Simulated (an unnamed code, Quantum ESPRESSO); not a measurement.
System: MgO, space group P-6m2.

It takes space group P-6m2 (No. 187, hexagonal). The conventional cell has a = 2.871 Å, b = 2.871 Å, c = 2.624 Å, α = 90.00°, β = 90.00°, γ = 120.00°. Nearest to Mg lie 6 O at 2.11 Å. Nearest to O lie 6 Mg at 2.11 Å. Farther neighbours and most contacts between anions are not listed.

```cif
data_structure
_symmetry_space_group_name_H-M 'P 1'
_symmetry_Int_Tables_number 1
_cell_length_a 2.8710
_cell_length_b 2.8710
_cell_length_c 2.6238
_cell_angle_alpha 90.000
_cell_angle_beta 90.000
_cell_angle_gamma 120.000
_cell_volume 18.73
loop_
_atom_site_label
_atom_site_type_symbol
_atom_site_fract_x
_atom_site_fract_y
_atom_site_fract_z
_atom_site_occupancy
Mg1 Mg 0.00000 0.00000 0.00000 1
O2 O 0.33333 0.66667 0.50000 1
```

Method: DFT LDA, scalar-relativistic, plane waves, PseudoDojo norm-conserving pseudopotentials (unnamed code). Settings: cutoff 1142.88 eV, 9×9×8 k-mesh, fixed occupations.

Predict the high-frequency dielectric tensor.

With one main axis (hexagonal system), two principal values must be equal and the third, along that axis, is free. The principal values of the high-frequency dielectric tensor are 3.35, 3.35 and 3.41.

High-frequency dielectric tensor:

```
3.35 0.00 0.00
0.00 3.35 0.00
0.00 0.00 3.41
```

Cost of the run (unnamed code, DFPT phonons, LDA, MgO, 2 atoms, k-mesh 9×9×8, cutoff 1142.9 eV): 30 s of wall time on 4 threads of Arm Neoverse V2, shared host.

[Host names and launcher messages were left out of these logs when they were recorded.]

[Logs are printed without paths, hosts, clocks, repeated set-up lines and the standing remarks that a program may print on its own settings, such as how far it seeks lower states.]

[Hosts, paths, dates, database ids (printed as entryN), source tags and the programs' standing remarks are cut or masked in the printed files.]

[This study's Quantum ESPRESSO runs used version 7.5.]
